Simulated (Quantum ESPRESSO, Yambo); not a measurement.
# A GW run on SrTiO3 (Tausonite) in Yambo, with inputs changed

What do changed inputs do to GW on SrTiO3 (Tausonite)?

Program: Yambo 5.3.0. Level of theory: PBE and many-body steps on it, plane waves. Results are calculated unless marked as measured.

## Step 1: Starting point

It takes space group Pm-3m (No. 221, cubic). The conventional cell has a = 3.905 Å, b = 3.905 Å, c = 3.905 Å, α = 90.00°, β = 90.00°, γ = 90.00°. Sr has 12 O at 2.76 Å nearest. Nearest to Ti lie 6 O at 1.95 Å. Nearest to O lie 2 Ti at 1.95 Å and 4 Sr at 2.76 Å. Farther neighbours and most contacts between anions are not listed.

Structure file:

```cif
data_structure
_symmetry_space_group_name_H-M 'P 1'
_symmetry_Int_Tables_number 1
_cell_length_a 3.9053
_cell_length_b 3.9053
_cell_length_c 3.9053
_cell_angle_alpha 90.000
_cell_angle_beta 90.000
_cell_angle_gamma 90.000
_cell_volume 59.56
loop_
_atom_site_label
_atom_site_type_symbol
_atom_site_fract_x
_atom_site_fract_y
_atom_site_fract_z
_atom_site_occupancy
Sr1 Sr 0.50000 0.50000 0.50000 1
Ti2 Ti 0.00000 0.00000 0.00000 1
O3 O 0.50000 0.00000 0.00000 1
O4 O 0.00000 0.50000 0.00000 1
O5 O 0.00000 0.00000 0.50000 1
```

The cell and positions come from the Crystallography Open Database and are kept as given unless a step says otherwise.

## Step 2: Base

This step: Yambo 5.3.0; G0W0 on PBE, plane waves, norm-conserving pseudopotentials.

Now the one-shot GW correction: screening in the RPA, then the self-energy of the levels asked for.

The input, gw2.in:

```
HF_and_locXC
gw0
dyson
ppa
em1d
rim_cut
RandQpts= 1000000
RandGvec= 1 RL
EXXRLvcs= 76 Ry
VXCRLvcs= 304 Ry
Chimod= "HARTREE"
% BndsRnXp
 1 | 176 |
%
NGsBlkXp= 13 Ry
% LongDrXp
 1 | 1 | 1 |
%
% GbndRnge
 1 | 176 |
%
DysSolver= "n"
ExtendOut
PPAPntXp= 27.21138 eV
% QPkrange
 10 | 10 | 19 | 22 |
 1 | 1 | 19 | 22 |
%
```

The run is started by

```
> OMP_NUM_THREADS=1 mpirun -n 4 yambo -F gw2.in -J gw2 -C gw2 > gw2.log
```

What it wrote:

```text
 Yambo, version 5.3.0

 [02] CORE Variables Setup
 =========================

  [... cell, symmetries and grids as in the set-up ...]

  [02.05] Energies & Occupations
  ==============================

  [X] === General ===
  [X] Electronic Temperature                        :  0.000000  0.000000 [eV K]
  [X] Bosonic    Temperature                        :  0.000000  0.000000 [eV K]
  [X] Finite Temperature mode                       : no
  [X] El. density                                   :  0.67159E+24 [cm-3]
  [X] Fermi Level                                   :  10.04689 [eV]

  [X] === Gaps and Widths ===
  [X] Conduction Band Min                           :  1.907663 [eV]
  [X] Valence Band Max                              :  0.000000 [eV]
  [X] Filled Bands                                  :  20
  [X] Empty Bands                                   :    21   402
  [X] Direct Gap                                    :  2.262791 [eV]
  [X] Direct Gap localized at k                     :  1
  [X] Indirect Gap                                  :  1.907663 [eV]
  [X] Indirect Gap between kpts                     :  10   1
  [X] Last valence band width                       :  0.731989 [eV]
  [X] 1st conduction band width                     :  2.609048 [eV]

 [03] Transferred momenta grid and indexing
 ==========================================

 IBZ Q-points                                      :  10
 BZ  Q-points                                      :   64

 K/Q-points units:
 rlu = crystal or reduced units; cc = cartesian coordinates; iku = interal k-units

 Q [ 1]         [rlu]:  0.000000  0.000000  0.000000
 Q [ 2]         [rlu]:  0.000000  0.000000  0.250000
 Q [ 3]         [rlu]:  0.000000  0.000000 -0.500000
 Q [ 4]         [rlu]:  0.000000  0.250000  0.250000
 Q [ 5]         [rlu]:  0.000000  0.250000 -0.500000
 Q [ 6]         [rlu]:  0.000000 -0.500000 -0.500000
 Q [ 7]         [rlu]:  0.250000  0.250000  0.250000
 Q [ 8]         [rlu]:  0.250000  0.250000 -0.500000
 Q [ 9]         [rlu]:  0.250000 -0.500000 -0.500000
 Q [10]         [rlu]: -0.500000 -0.500000 -0.500000

 [04] Coloumb potential Random Integration (RIM)
 ===============================================

  [04.01] RIM initialization
  ==========================

  * Diagonal components only detected *

  8 x (sBL volume)        :  0.077143 [a.u.]
  sBZ random points       :  1000000
  Points outside the sBZ  :   7992674
  RL volume               :  0.617144 [a.u.]
  Integrated volume       :  0.617710 [a.u.]

  [04.02] RIM integrals
  =====================

  Gamma point sphere radius             :  0.077218 [a.u.]
  Points outside the sphere             :   799758
  [Int_sBZ(q=0) 1/q^2]*(Vol_sBZ)^(-1/3) =:  7.677921
                                 should be <:  7.795600

  Summary of Coulomb integrals for non-metallic bands |Q|[au] RIM/Bare

  Q [1] 0.100000E-4 0.984904 * Q [2] 0.212848 1.050352
  Q [4] 0.301012 1.048056 * Q [7] 0.368663 1.034451
  Q [3] 0.425695 1.019613 * Q [5] 0.475942 1.017752
  Q [8] 0.521368 1.015471 * Q [6] 0.602024 1.012155
  Q [9] 0.638543 1.010963 * Q [10] 0.737326 1.008585

 [WARNING] [Xp] User bands 1-176 break level degeneracy

 [05] Dipoles
 ============

  [05.01] Setup: observables and procedures
  =========================================

  [WARNING] [x,Vnl] slows the Dipoles computation. To neglect it rename the ns.kb_pp file

 [06] Dynamic Dielectric Matrix (PPA)
 ====================================

 [WR./gw2//ndb.pp]---------------------------------------------------------------
  Brillouin Zone Q/K grids (IBZ/BZ)                :   10   64   10   64
  RL vectors                                       :   5743 [WF]
  Coulomb cutoff potential                         : none
  Electronic Temperature                           :  0.000000 [K]
  Bosonic    Temperature                           :  0.000000 [K]
  PPA    diel. fun.  energies                      : Perdew, Burke & Ernzerhof(X)+Perdew, Burke & Ernzerhof(C)
[...]
Global Gauge                                     : length
  X matrix size                                    :   341
  X band range                                     :    1  176
  X e/h energy range                               : -1.000000 -1.000000 [eV]
  X Time ordering                                  : R
  X Hxc Kernel                                     : HARTREE
  X Drude frequency                                :  0.000000  0.000000
  X poles                                          :  100.0000 [o/o]
  RL vectors in the sum                            :   5743
  [r,Vnl] included                                 : yes
  Field direction                                  :  0.577350E-5  0.577350E-5  0.577350E-5
  BZ energy Double Grid                            : no
  BZ energy DbGd points                            : 0
  BZ Q point size factor                           : -1.000000
  X Optical Averaged directions                    : none

 [07] Local Exchange-Correlation + Non-Local Fock
 ================================================

 [VXC] Plane waves :   36041
 [EXS] Plane waves :   4553

 QP @ state[ 1 ] K range:  1  1
 QP @ state[ 1 ] b range:  19  22
 QP @ state[ 2 ] K range:  10  10
 QP @ state[ 2 ] b range:  19  22

 [xc] Functional : Perdew, Burke & Ernzerhof(X)+Perdew, Burke & Ernzerhof(C)
 [xc] LIBXC used to calculate xc functional
  PP Number of Atomic Species                      :  3
  NLCC RL compoments                               :   36041
  PP Number of Atomic Species                      :  3
  NLCC RL compoments                               :   36041

 [xc] E_xc :  -22.32465 [Ha]
      E_xc :  -44.64929 [Ry]

  Local XC kind (lXC) : Perdew, Burke & Ernzerhof(X)+Perdew, Burke & Ernzerhof(C)
  Non-Local XC kind (nlXC) : Hartree-Fock

  Corrections @ K [1] :  [eV]
 <19|nlXC|19> = -25.25794 -0.98148E-17 <19|lXC|19> = -20.54184  0.000000
 <20|nlXC|20> = -25.25795 -0.42540E-17 <20|lXC|20> = -20.54184  0.000000
 <21|nlXC|21> = -11.48491 -0.14837E-17 <21|lXC|21> = -18.88296  0.000000
 <22|nlXC|22> = -11.48491 -0.20954E-18 <22|lXC|22> = -18.88296  0.75527E-15

  Corrections @ K [10] :  [eV]
 <19|nlXC|19> = -25.09238 -0.10312E-16 <19|lXC|19> = -20.19479  0.000000
 <20|nlXC|20> = -25.09237  0.11991E-16 <20|lXC|20> = -20.19479  0.000000
 <21|nlXC|21> = -12.96587  0.21775E-18 <21|lXC|21> = -21.98334  0.000000
 <22|nlXC|22> = -12.96587 -0.14850E-18 <22|lXC|22> = -21.98334  0.37763E-15

  [07.01] Hartree-Fock occupations report
  =======================================

  [Hartree-Fock] === General ===
  [Hartree-Fock] Electronic Temperature             :  0.000000  0.000000 [eV K]
  [Hartree-Fock] Bosonic    Temperature             :  0.000000  0.000000 [eV K]
  [Hartree-Fock] Finite Temperature mode            : no
  [Hartree-Fock] El. density                        :  0.67159E+24 [cm-3]
  [Hartree-Fock] Fermi Level                        :  10.04689 [eV]

  [Hartree-Fock] === Gaps and Widths ===
  [Hartree-Fock] Conduction Band Min                :  1.989030 [eV]
  [Hartree-Fock] Valence Band Max                   : -0.043408 [eV]
  [Hartree-Fock] Filled Bands                       :  20
  [Hartree-Fock] Empty Bands                        :    21   402
  [Hartree-Fock] Direct Gap                         :  2.584165 [eV]
  [Hartree-Fock] Direct Gap localized at k          :  2
  [Hartree-Fock] Indirect Gap                       :  2.032438 [eV]
  [Hartree-Fock] Indirect Gap between kpts          :   9   2
  [Hartree-Fock] Last valence band width            :  5.027834 [eV]
  [Hartree-Fock] 1st conduction band width          :  11.54515 [eV]

 [08] Dyson equation: Newton solver
 ==================================

  [08.01] G0W0 (W PPA)
  ====================

  [  GW  ] Bands range     :    1  176
  [GW/PPA] G damping       :  0.100000 [eV]

  QP @ state[ 1 ] K range:  1  1
  QP @ state[ 1 ] b range:  19  22
  QP @ state[ 2 ] K range:  10  10
  QP @ state[ 2 ] b range:  19  22

   Sc/G bands                                       :    1  176
   Sc/G damping                                     :  0.100000 ev
   Sc bands terminator                              : no
   Sx RL components                                 :   4553

   QP @ state[ 1 ] K range                          :  1  1
   QP @ state[ 1 ] b range                          :  19  22
   QP @ state[ 2 ] K range                          :  10  10
   QP @ state[ 2 ] b range                          :  19  22
   GF energies kind                                 : Perdew, Burke & Ernzerhof(X)+Perdew, Burke & Ernzerhof(C)
   GF WF`s kind                                     : Perdew, Burke & Ernzerhof(X)+Perdew, Burke & Ernzerhof(C)
   Xs energies kind                                 : Perdew, Burke & Ernzerhof(X)+Perdew, Burke & Ernzerhof(C)
   Xs WF`s kind                                     : Perdew, Burke & Ernzerhof(X)+Perdew, Burke & Ernzerhof(C)

 [11] Game Over & Game summary
```

The job ended after 5.5 min (4 MPI ranks of Intel Xeon 6975P-C (Granite Rapids), shared host; peak memory 1.9 GiB; 22 min of CPU time).

Numbers from this step:

| Quantity | Value |
| --- | --- |
| G0W0 gap on the points computed | 3.475 eV |
| starting gap on the mesh | 1.908 eV |
| k of the valence top | -0.5, -0.5, -0.5 |
| k of the conduction bottom | 0, 0, 0 |
| least direct G0W0 gap on the computed points | 3.844 eV |
| Z at the valence top | 0.7644 |
| Z at the conduction bottom | 0.7775 |

The gap on the mesh goes from 1.91 eV to 3.47 eV, a correction of +1.57 eV.

## Step 3: Damping of G

gw7.in, as its differences from gw2.in of step 2:

```diff
@@ -28 +28,2 @@
 %
+GDamping= 0.5 eV
```

The run is started by

```
> OMP_NUM_THREADS=1 mpirun -n 4 yambo -F gw7.in -J gw7,gw2_W -C gw7 > gw7.log
```

What it wrote:

```text
 Yambo, version 5.3.0

 [02] CORE Variables Setup
 =========================

  [... cell, symmetries and grids as in the set-up ...]

  [02.05] Energies & Occupations
  ==============================

  [X] === General ===
  [X] Electronic Temperature                        :  0.000000  0.000000 [eV K]
  [X] Bosonic    Temperature                        :  0.000000  0.000000 [eV K]
  [X] Finite Temperature mode                       : no
  [X] El. density                                   :  0.67159E+24 [cm-3]
  [X] Fermi Level                                   :  10.04689 [eV]

  [X] === Gaps and Widths ===
  [X] Conduction Band Min                           :  1.907663 [eV]
  [X] Valence Band Max                              :  0.000000 [eV]
  [X] Filled Bands                                  :  20
  [X] Empty Bands                                   :    21   402
  [X] Direct Gap                                    :  2.262791 [eV]
  [X] Direct Gap localized at k                     :  1
  [X] Indirect Gap                                  :  1.907663 [eV]
  [X] Indirect Gap between kpts                     :  10   1
  [X] Last valence band width                       :  0.731989 [eV]
  [X] 1st conduction band width                     :  2.609048 [eV]

 [03] Transferred momenta grid and indexing
 ==========================================

 IBZ Q-points                                      :  10
 BZ  Q-points                                      :   64

 K/Q-points units:
 rlu = crystal or reduced units; cc = cartesian coordinates; iku = interal k-units

 Q [ 1]         [rlu]:  0.000000  0.000000  0.000000
 Q [ 2]         [rlu]:  0.000000  0.000000  0.250000
 Q [ 3]         [rlu]:  0.000000  0.000000 -0.500000
[...]
Q [ 8]         [rlu]:  0.250000  0.250000 -0.500000
 Q [ 9]         [rlu]:  0.250000 -0.500000 -0.500000
 Q [10]         [rlu]: -0.500000 -0.500000 -0.500000

 [04] Coloumb potential Random Integration (RIM)
 ===============================================

 Summary of Coulomb integrals for non-metallic bands |Q|[au] RIM/Bare

 Q [1] 0.100000E-4 0.984904 * Q [2] 0.212848 1.050352
 Q [4] 0.301012 1.048056 * Q [7] 0.368663 1.034451
 Q [3] 0.425695 1.019613 * Q [5] 0.475942 1.017752
 Q [8] 0.521368 1.015471 * Q [6] 0.602024 1.012155
 Q [9] 0.638543 1.010963 * Q [10] 0.737326 1.008585

 [WARNING] [Xp] User bands 1-176 break level degeneracy

 [05] Dipoles
 ============

  [05.01] Setup: observables and procedures
  =========================================

 [06] Dynamic Dielectric Matrix (PPA)
 ====================================

   Sc/G bands                                       :    1  176
   Sc/G damping                                     :  0.500000 ev
   Sc bands terminator                              : no
   Sx RL components                                 :   4553

   QP @ state[ 1 ] K range                          :  1  1
   QP @ state[ 1 ] b range                          :  19  22
   QP @ state[ 2 ] K range                          :  10  10
   QP @ state[ 2 ] b range                          :  19  22
   GF energies kind                                 : Perdew, Burke & Ernzerhof(X)+Perdew, Burke & Ernzerhof(C)
   GF WF`s kind                                     : Perdew, Burke & Ernzerhof(X)+Perdew, Burke & Ernzerhof(C)
   Xs energies kind                                 : Perdew, Burke & Ernzerhof(X)+Perdew, Burke & Ernzerhof(C)
   Xs WF`s kind                                     : Perdew, Burke & Ernzerhof(X)+Perdew, Burke & Ernzerhof(C)

 [11] Game Over & Game summary
```

The job ended after 1.7 min (4 MPI ranks; peak memory 1.8 GiB).

Numbers from this step:

| Quantity | Value |
| --- | --- |
| G0W0 gap on the points computed | 3.477 eV |
| starting gap on the mesh | 1.908 eV |
| k of the valence top | -0.5, -0.5, -0.5 |
| k of the conduction bottom | 0, 0, 0 |
| least direct G0W0 gap on the computed points | 3.847 eV |
| Z at the valence top | 0.7647 |
| Z at the conduction bottom | 0.7777 |

Against G0W0 in Yambo (4×4×4 mesh, 176 bands, screening to 176.9 eV, Godby-Needs plasmon pole), the gap moves by +0.003 eV.

## Step 4: A database that isn't there

gw8.in, as its differences from gw7.in of step 3:

```diff
@@ -28,2 +28,2 @@
 %
-GDamping= 0.5 eV
+GfnQPdb= "E < ./none/ndb.QP"
```

The run is started by

```
> OMP_NUM_THREADS=1 mpirun -n 4 yambo -F gw8.in -J gw8,gw2_W -C gw8 > gw8.log
```

What it wrote:

```text
 Yambo, version 5.3.0

 [02] CORE Variables Setup
 =========================

  [... cell, symmetries and grids as in the set-up ...]

  [02.05] Energies & Occupations
  ==============================

  [X] === General ===
  [X] Electronic Temperature                        :  0.000000  0.000000 [eV K]
  [X] Bosonic    Temperature                        :  0.000000  0.000000 [eV K]
  [X] Finite Temperature mode                       : no
  [X] El. density                                   :  0.67159E+24 [cm-3]
  [X] Fermi Level                                   :  10.04689 [eV]

  [X] === Gaps and Widths ===
  [X] Conduction Band Min                           :  1.907663 [eV]
  [X] Valence Band Max                              :  0.000000 [eV]
  [X] Filled Bands                                  :  20
  [X] Empty Bands                                   :    21   402
  [X] Direct Gap                                    :  2.262791 [eV]
  [X] Direct Gap localized at k                     :  1
  [X] Indirect Gap                                  :  1.907663 [eV]
  [X] Indirect Gap between kpts                     :  10   1
  [X] Last valence band width                       :  0.731989 [eV]
  [X] 1st conduction band width                     :  2.609048 [eV]

 [03] Transferred momenta grid and indexing
 ==========================================

 IBZ Q-points                                      :  10
 BZ  Q-points                                      :   64

 K/Q-points units:
 rlu = crystal or reduced units; cc = cartesian coordinates; iku = interal k-units

 Q [ 1]         [rlu]:  0.000000  0.000000  0.000000
 Q [ 2]         [rlu]:  0.000000  0.000000  0.250000
 Q [ 3]         [rlu]:  0.000000  0.000000 -0.500000
[...]
Q [ 8]         [rlu]:  0.250000  0.250000 -0.500000
 Q [ 9]         [rlu]:  0.250000 -0.500000 -0.500000
 Q [10]         [rlu]: -0.500000 -0.500000 -0.500000

 [04] Coloumb potential Random Integration (RIM)
 ===============================================

 Summary of Coulomb integrals for non-metallic bands |Q|[au] RIM/Bare

 Q [1] 0.100000E-4 0.984904 * Q [2] 0.212848 1.050352
 Q [4] 0.301012 1.048056 * Q [7] 0.368663 1.034451
 Q [3] 0.425695 1.019613 * Q [5] 0.475942 1.017752
 Q [8] 0.521368 1.015471 * Q [6] 0.602024 1.012155
 Q [9] 0.638543 1.010963 * Q [10] 0.737326 1.008585

 [WARNING] [Xp] User bands 1-176 break level degeneracy

 [05] External/Internal QP corrections
 =====================================

 [06] Dipoles
 ============

  [06.01] Setup: observables and procedures
  =========================================

 [07] Dynamic Dielectric Matrix (PPA)
 ====================================

   Sc/G bands                                       :    1  176
   Sc/G damping                                     :  0.100000 ev
   Sc bands terminator                              : no
   Sx RL components                                 :   4553

   QP @ state[ 1 ] K range                          :  1  1
   QP @ state[ 1 ] b range                          :  19  22
   QP @ state[ 2 ] K range                          :  10  10
   QP @ state[ 2 ] b range                          :  19  22
   GF energies kind                                 : Perdew, Burke & Ernzerhof(X)+Perdew, Burke & Ernzerhof(C)
   GF WF`s kind                                     : Perdew, Burke & Ernzerhof(X)+Perdew, Burke & Ernzerhof(C)
   Xs energies kind                                 : Perdew, Burke & Ernzerhof(X)+Perdew, Burke & Ernzerhof(C)
   Xs WF`s kind                                     : Perdew, Burke & Ernzerhof(X)+Perdew, Burke & Ernzerhof(C)

 [12] Game Over & Game summary
```

Elapsed: 1.7 min, on 4 MPI ranks; peak memory 1.8 GiB; 5.9 min of CPU time.

The run ended normally, though the input holds a fault or crude settings.

The fault put into this input: a database that isn't there. It printed a gap of 3.47 eV, the value of the sound run: the program fell back on what its files hold, so an unchanged gap is no proof of convergence.

## Step 5: The runs together

Times are wall times on 4 MPI ranks of Intel Xeon 6975P-C (Granite Rapids), shared host, good to a factor of about two.

| run | mesh | bands | screening cutoff (eV) | DFT gap (eV) | gap on the mesh (eV) | direct (eV) | time |
| --- | --- | --- | --- | --- | --- | --- | --- |
| base | 4×4×4 | 176 | 176.9 | 1.908 | 3.475 | 3.844 | 5.5 min |
| damping of G | 4×4×4 | 176 | 176.9 | 1.908 | 3.477 | 3.847 | 1.7 min |

## Step 6: Outcome

| Quantity | Value |
| --- | --- |
| base | 3.475 eV |
| damping of G | 3.477 eV |
| known limits | not at the basis limit; no spin-orbit coupling; coarse k mesh |

In words: Damping of G: +0.003 eV against base (keys changed: GDamping). Bands and cutoff are finite, so the gap is not at the basis limit. The miss can reach some tenths of an eV and take either sign; the mesh is an error of its own. In the G0W0 runs levels were corrected at 2 k points alone, so a gap called «on the mesh» is the least over those, and an edge elsewhere would be missed. The 4×4×4 mesh is coarse for this cell, which bears on the long-range parts of exchange and screening. This is the ideal cubic cell; many perovskites, halides above all, are cubic only on average, and local tilts or off-centring can widen the gap. The many-body steps are scalar-relativistic: spin-orbit coupling is not in them.

[Paths, hosts, dates, memory and timing lines, banners, echoed tables and standing remarks are left out of the program output.]

[Logs are printed without paths, hosts, clocks, repeated set-up lines and the standing remarks that a program may print on its own settings, such as how far it seeks lower states.]

[Runs of the session that timed out or met a known fault of the program may be left out.]

[Hosts, paths, dates, database ids (printed as entryN), source tags and the programs' standing remarks are cut or masked in the printed files.]

[This study's Quantum ESPRESSO runs used version 7.5.]
